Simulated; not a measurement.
```json
{"subject": "CdS (Fm-3m): relaxing the cell for a phonon run", "lattice_ang": [[0.0, 2.6699, 2.6699], [2.6699, 0.0, 2.6699], [2.6699, 2.6699, 0.0]], "atoms": [["Cd", 1.0, 0.0, 0.0], ["S", 0.5, 0.5, 0.5]], "method": "DFT LDA, scalar-relativistic, plane waves, PAW; PAW set soft_1", "program": "unnamed code", "settings_of_one_run": "cutoff 420 eV, 16×16×16 k-mesh, Methfessel-Paxton occupations, smearing width 0.2 eV, PAW set soft 1", "cost": "4 runs, 11 s in all on 4 threads of Arm Neoverse V2, shared host (the runs of this entry)", "notes": "The PAW files were made for PBE and serve the other functionals too.", "results": {"space_group_after_relaxation_within_0p01_a": "Fm-3m", "lattice_constant_a": "5.340 Å", "lattice_constant_b": "5.340 Å", "lattice_constant_c": "5.340 Å", "volume_per_atom": "19.0 Å³"}}
```

[Logs are printed without paths, hosts, clocks, repeated set-up lines and the standing remarks that a program may print on its own settings, such as how far it seeks lower states.]

[Hosts, paths, dates, database ids (printed as entryN), source tags and the programs' standing remarks are cut or masked in the printed files.]
